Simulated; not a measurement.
# The substitutional impurity Li_Zn in ZnS (F-43m) at charge +1, part 2 of 2

Aim: the structure, spin and electronic states of Li_Zn in ZnS (F-43m) with charge +1. The model is a cell of 54 host atoms with 1 Zn taken out and 1 Li put in.

Plane-wave PAW DFT, r2SCAN; relaxation and single points of a defect supercell at fixed charge in a uniform background.

So far: Starting point; Relaxation, r2SCAN.

## 3. Single point on the relaxed structure

Level of this step: plane-wave PAW DFT, r2SCAN; single point of a charged defect supercell on the structure relaxed with r2SCAN; PAW set soft_1.

Defect states can disperse in a cell of this size, so the energy is taken again at a 2×2×2 shifted mesh, on the relaxed structure. This run also reports how far each state near the gap is spread, and the spin density at the nuclei.

The sampling is now a 2×2×2 shifted mesh.

Contents of qp1_M2.point/input.yaml:

```yaml
crystal:
  checkpoint: "../qp1_M2.relax.run"
  host: checkpoint
total_charge: 1
basis:
  ecutwfc: 500
  xc_grid: 2
hamiltonian:
  xc: r2scan
  pseudopotentials: { kind: paw, paw: { folder: soft_1 } }
kpoints:
  mp_grid: { grid: [2, 2, 2], shift: [0.5, 0.5, 0.5] }
magnetization:
  spin_polarized: true
  initial_magnetization: 2
  spin_locking: { lock_magnetization: hard }
scf:
  occupations: { method: fermi_dirac, width: 0.01 }
  max_iter: 60
output:
  forces: true
  eigenvalues: true
  charged_corrections:
    epsilon: 6.09
    static_epsilon: 9.21
    defect_position: [0.666667, 0.333333, 0.666667]
  eigenstates: { localisation: true }
  populations: true
  efg: {}
checkpoint:
  read: "../qp1_M2.relax.run"
  write: "../qp1_M2.point.run"
  compress: false
  write_wavefunctions: false
  write_every: 100000
```

The run is started by

```
$ dft run input.yaml --threads 4 --pin off --max-ram 15073MiB --backend cpu --events-out ev --progress --plain --runs-dir out
```

Numbers of over 12 decimals in the logs are rounded to 6 here.

The log of the run:

```text
[...]
crystal.checkpoint: the structure is that of <dir>, a `relax` run, at its step 5: its result, under r2scan at a charge of 1 e; 54 atoms read, 0 with a starting moment; crystal.structure_sha256 for this input is
[...]
Crystal: 54 atoms, lattice volume = 1057.178 Å³
Basis set: ecut = 500 eV, 26813 PW (Γ), exchange–correlation on 180×180×180 points (8 copies of the dense FFT grid, shifted against one another)
Bands: 293, of which v1, the nominal top of the filled ones, is band 238 counted from 1 (237 counted from 0)
Symmetry: 1 space group operations
[...]
k-points: 4 of 8 (time reversal used)
[...]
Stability of the state it starts from, as read at its close in the collinear treatment: not read, because the mixer in use, unlike msr1, does not test its closes by its own steps (another_mixer); its run was given moments
Starting moments: Σ|m| = 2 μB on 54 of 54 sites; this step starts from the density that it was given
[...]
SCF iter  13: F=-111187.121152 eV  HF=-111187.121152 eV  |F-HF|=3.67e-9  |Δ(HF+E_count)|=   6.29e-9  Δρ=6.92e-7 (↑6.32e-7 ↓6.92e-7)  dr2=1.61e-8  dr2_τ=2.21e-10  dr2_m=3.08e-10  M=2.000 μB ∫|m|=2.193 μB  ethr=1.03e-11  ⟨swp⟩=3.0  Hψ=6176  notcnv=0
SCF 1 converged in 13 iterations: F = -111187.121152 eV  dr2 = 1.61e-8
[...]
this state was not tested for a lower state beside it, because the mixer in use, unlike msr1, does not test its closes by its own steps (another_mixer; see scf.mixing.algorithm and scf.lower_state_search)
SCF converged after 13 iterations
Magnetization: 2.0000 μB (239.0000 up, 237.0000 down)
Absolute magnetization: 2.2026 μB (∫|ρ↑−ρ↓|, with the PAW one-centre terms)
[...]
Per-site moments (μB) at R_I (Å): [(0.00610661, 0.958880), (0.056182, 0.959287), (0.00618, 0.960577), [... 51 left out ...]
Free energy (F): -111187.121152 eV
[...]
Internal energy: -111187.119428 eV  (E = F + TS)
E sigma→0 (E₀):  -111187.120290 eV
Entropy (-TS):   -0.001724 eV (-0.032 meV/atom)
Fermi energy:    5.230526 (↑ 6.972224, ↓ 5.103123) eV
[...]
--- Forces (eV/Å), atoms counted from 1 ---
  atom   1  Zn     0.02653801     0.02563917     0.02704243
  atom   2  S     -0.02410718    -0.01848058    -0.02920033
  [... 19 atoms left out ...]
  atom  22  S     -0.08171211    -0.08410690    -0.08478598
  [... 1 atom left out ...]
  atom  24  S     -0.06011617    -0.05637609     0.00196584
  atom  25  Zn     0.05542131     0.02432537     0.04925341
  [... 2 atoms left out ...]
  atom  28  S     -0.05922798     0.00187411    -0.05772984
  atom  29  Zn     0.10936129     0.03567964     0.03284233
  [... 5 atoms left out ...]
  atom  35  Zn     0.05458619     0.04620108     0.02710411
  [... 4 atoms left out ...]
  atom  40  S      0.00209502    -0.05718742    -0.05723196
  atom  41  Zn     0.03131056     0.10775066     0.02963040
  [... 3 atoms left out ...]
  atom  45  Zn     0.03123526     0.03062490     0.10780964
  [... 1 atom left out ...]
  atom  47  Li     0.05388524     0.05079848     0.05185982
  [... 7 atoms left out ...]
  max |Σ_I F_I| component: 4.97e-4 eV/Å
--- PAW observables at the nuclei: V_zz in 10²¹ V/m², potentials from the cell's mean, atoms counted from 1 ---
  [... 42 lines on atoms farther from the defect left out ...]
  atom  22  S  V_zz =    -4.847856   η = 0.0012   by run symmetry: allowed
            electrostatic potential = -1632.748368 V   contact ρ = 19866.264687 e/Å³   contact ρ_s (e/Å³): all electrons +0.206329, valence +0.179936
  [... 2 lines on atoms farther from the defect left out ...]
  atom  24  S  V_zz =    -5.561199   η = 0.0924   by run symmetry: allowed
[...]
atom  25  Zn V_zz =    -1.357644   η = 0.2330   by run symmetry: allowed
[...]
atom  28  S  V_zz =    -5.560163   η = 0.0919   by run symmetry: allowed
[...]
atom  29  Zn V_zz =    -1.427012   η = 0.4924   by run symmetry: allowed
[...]
atom  35  Zn V_zz =    -1.357917   η = 0.2255   by run symmetry: allowed
[...]
atom  40  S  V_zz =    -5.570805   η = 0.0920   by run symmetry: allowed
[...]
atom  41  Zn V_zz =    -1.445518   η = 0.4648   by run symmetry: allowed
[...]
atom  45  Zn V_zz =    -1.443423   η = 0.4692   by run symmetry: allowed
[...]
atom  47  Li V_zz =    -0.000889   η = 0.6710   by run symmetry: allowed
[...]
--- Charged-cell corrections in eV (Makov–Payne, q = +1.000 e, ε = 6.090 of the electrons, 9.210 with the ions) ---
[...]
E_corr1          = +0.335193  (monopole, q²α_M/2εL)
  F Makov-Payne    = n/a  (the rows are of the electrons' constant alone; dft place-levels tells what screens the charge)
[...]
--- Band table (eV; the first three rows and the last of 8) ---
[...]
[... further k-points left out ...]
--- Löwdin populations: 54 sites ---
  site symbol       q [e]    m [muB]
     0     Zn     10.6702     0.0011
     1      S      7.0783     0.0870
  [... 19 atoms left out ...]
    21      S      7.0517     0.1300
  [... 1 atom left out ...]
    23      S      7.0579     0.1273
    24     Zn     10.6652     0.0022
  [... 2 atoms left out ...]
    27      S      7.0578     0.1274
    28     Zn     10.6663     0.0022
  [... 5 atoms left out ...]
    34     Zn     10.6652     0.0022
  [... 4 atoms left out ...]
    39      S      7.0581     0.1273
    40     Zn     10.6663     0.0022
  [... 3 atoms left out ...]
    44     Zn     10.6663     0.0022
  [... 1 atom left out ...]
    46     Li      2.4135    -0.0030
  [... 7 atoms left out ...]
  spilling = 0.010317 (of n_electrons = 476.000000)
```

Elapsed: 6.2 min, on 4 threads of Arm Neoverse V2, shared host; peak memory 8 GiB; 24 min of CPU time.

Reading the cycles: dr2 is the Hartree energy of the density residual (eV), the measure of convergence; HF is the Harris–Foulkes estimate of the energy, which meets the free energy F at convergence.

Under r2SCAN at a 2×2×2 shifted mesh the largest force component on this structure is 0.11 eV/Å, so it isn't at rest in these settings.

From eigenstates.tsv, first k-point; energies on the run's zero. The participation number counts the atoms that a state is spread over, of 54; bands count from 0.

| spin | band | energy (eV) | occupation | participation | largest share on | share |
| --- | --- | --- | --- | --- | --- | --- |
| down | 231 | 4.774 | 1.00 | 34.6 | S40 | 0.05 |
| down | 232 | 4.820 | 1.00 | 30.1 | S24 | 0.09 |
| down | 233 | 4.820 | 1.00 | 30.1 | S28 | 0.07 |
| down | 234 | 4.943 | 1.00 | 25.9 | S22 | 0.13 |
| down | 235 | 5.005 | 1.00 | 34.4 | S40 | 0.08 |
| down | 236 | 5.005 | 1.00 | 34.3 | S28 | 0.08 |
| down | 237 | 5.408 | 0.00 | 37.0 | S40 | 0.06 |
| down | 238 | 5.408 | 0.00 | 37.0 | S28 | 0.06 |
| down | 239 | 8.646 | 0.00 | 51.4 | Zn1 | 0.03 |
| down | 240 | 9.360 | 0.00 | 46.8 | Zn3 | 0.03 |
| down | 241 | 9.540 | 0.00 | 40.8 | Zn21 | 0.06 |
| up | 233 | 4.733 | 1.00 | 30.5 | S40 | 0.08 |
| up | 234 | 4.845 | 1.00 | 35.8 | S22 | 0.08 |
| up | 235 | 4.920 | 1.00 | 38.1 | S40 | 0.07 |
| up | 236 | 4.920 | 1.00 | 38.1 | S28 | 0.06 |
| up | 237 | 5.321 | 1.00 | 39.9 | S40 | 0.05 |
| up | 238 | 5.321 | 1.00 | 39.9 | S28 | 0.05 |
| up | 239 | 8.617 | 0.00 | 51.4 | Zn1 | 0.03 |
| up | 240 | 9.339 | 0.00 | 46.6 | Zn3 | 0.03 |
| up | 241 | 9.517 | 0.00 | 40.6 | Zn21 | 0.06 |
| up | 242 | 9.681 | 0.00 | 50.4 | Zn53 | 0.03 |
| up | 243 | 9.682 | 0.00 | 50.4 | Zn23 | 0.03 |

Under r2SCAN at the first k-point of a 2×2×2 shifted mesh, the highest filled state is spin up, spread over 40 of 54 atoms, and the lowest empty one, 0.09 eV above it, is spin down, spread over 37 of 54 atoms.

Valence electrons by atom (Löwdin), nearest atoms first, with the excess over far atoms of the same element, which can also hold differences between inequivalent host sites (the log counts sites from 0):

| atom | distance from the centre (Å) | electrons | excess |
| --- | --- | --- | --- |
| Li47 | 0.02 | 2.413 | - |
| S22 | 2.32 | 7.052 | -0.037 |
| S24 | 2.39 | 7.058 | -0.031 |
| S28 | 2.39 | 7.058 | -0.031 |
| S40 | 2.39 | 7.058 | -0.031 |
| Zn41 | 3.78 | 10.666 | -0.003 |
| Zn29 | 3.78 | 10.666 | -0.003 |
| Zn45 | 3.78 | 10.666 | -0.003 |

The largest moments in the atoms' spheres: S22 0.08, S28 0.08, S40 0.08, S24 0.08, S16 0.06, S2 0.06 μB.

Isotropic hyperfine couplings from the contact spin densities (Fermi contact term with core polarisation, no dipolar part), the largest:

| atom | isotope | distance from the centre (Å) | contact spin density (e/Å³) | A (MHz) |
| --- | --- | --- | --- | --- |
| Zn29 | 67Zn | 3.78 | -0.322 | -6.7 |
| Zn41 | 67Zn | 3.78 | -0.322 | -6.7 |
| Zn45 | 67Zn | 3.78 | -0.322 | -6.7 |
| Zn5 | 67Zn | 3.80 | -0.310 | -6.4 |
| Zn35 | 67Zn | 3.79 | -0.310 | -6.4 |
| Zn9 | 67Zn | 3.80 | -0.310 | -6.4 |
| Zn37 | 67Zn | 3.80 | -0.310 | -6.4 |
| Zn25 | 67Zn | 3.79 | -0.310 | -6.4 |
| Zn51 | 67Zn | 3.80 | -0.310 | -6.4 |
| Zn53 | 67Zn | 3.80 | -0.294 | -6.1 |

From the caveats of place-levels on the r2SCAN run of this state at a 2×2×2 shifted mesh, each cut to its opening words:

- charge +1 (2 μB): it parts from the run at its places by a charge that spreads by about 2.9 Å along one vector (1.6 Å or more is wide), by its potential at epsilon 6.09, taken [...]
- charge +1 (2 μB): its sublattices stand up to 0.0052 Å off the host's, which by the two runs' forces adds about +0.01 eV to its energy against the host's, and moves the band [...]
- charge +1 (2 μB): its moments are held at its close (magnetization.spin_locking), by a field of 0.109 eV a Bohr magneton, and its energy and levels are of the state that this [...]
- charge +1 (2 μB): flagged: stability check not made

## 4. Summary of results

| Quantity | Value |
| --- | --- |
| charge | +1 |
| total moment | 2.00 μB, locked in the input |
| energy over the lowest state of this charge, uncorrected | 0.12 eV |
| energy gained in the first finished relaxation of this state as set up | 0.60 eV, from the randomly displaced start |
| largest displacement from the ideal sites | 0.05 Å |
| neighbours of Li47 | S 2.35, S 2.38, S 2.38, S 2.38, Zn 3.78, Zn 3.78, Zn 3.78, Zn 3.80, Zn 3.80, Zn 3.80, Zn 3.80, Zn 3.80, Zn 3.80, Zn 3.80 Å |
| move of Li47 off its site | 0.02 Å |
| highest filled state at the first k-point | spin up, spread over 40 of 54 atoms |
| lowest empty state at the first k-point | 0.09 eV above it, spin down, spread over 37 of 54 atoms |
| largest moment in an atom's sphere | 0.08 μB on S22; 3 others come within a tenth of that |

**Reading.** At charge +1 the cell relaxes by 0.60 eV from its start (a figure that depends in part on that start) in its first finished relaxation; after the last one (r2SCAN) atoms stand up to 0.05 Å from the ideal sites; at the first k-point the highest filled state is spread over 40 of 54 atoms and the lowest empty one lies 0.09 eV above it. place-levels (r2SCAN) holds charge +1 at 0 μB (lowest) and 2 μB (0.12 eV over the lowest), and puts (+1/0) at 0.00 eV (with band filling) above the valence top, with a gap of 2.70 eV. Another run of this charge, with another spin or start, lies 0.12 eV lower under r2SCAN at a 2×2×2 shifted mesh, a margin that sampling or further relaxation can turn. The energy fell by 0.602 eV from the randomly displaced start; against the sites as typed, S40 ends farthest off, by 0.05 Å, once the mean shift is taken out. Under r2SCAN the spin or a carrier reads as spread out; as far as it is, those hyperfine couplings shrink as the cell grows and aren't those of a centre alone. Limits: r2SCAN makes the gap too small and tends to spread out bound carriers; force components of up to 0.11 eV/Å remain in a run at the final settings.

[Logs are printed without paths, hosts, clocks, repeated set-up lines and the standing remarks that a program may print on its own settings, such as how far it seeks lower states.]

[Hosts, paths, dates, database ids (printed as entryN), source tags and the programs' standing remarks are cut or masked in the printed files.]

[A defect's name tells the site on which it was built; relaxed atoms can leave that site.]

[For some hosts the program warned that the k-mesh of the response run may be too coarse for force constants and the static dielectric constant; such warnings are not shown here.]
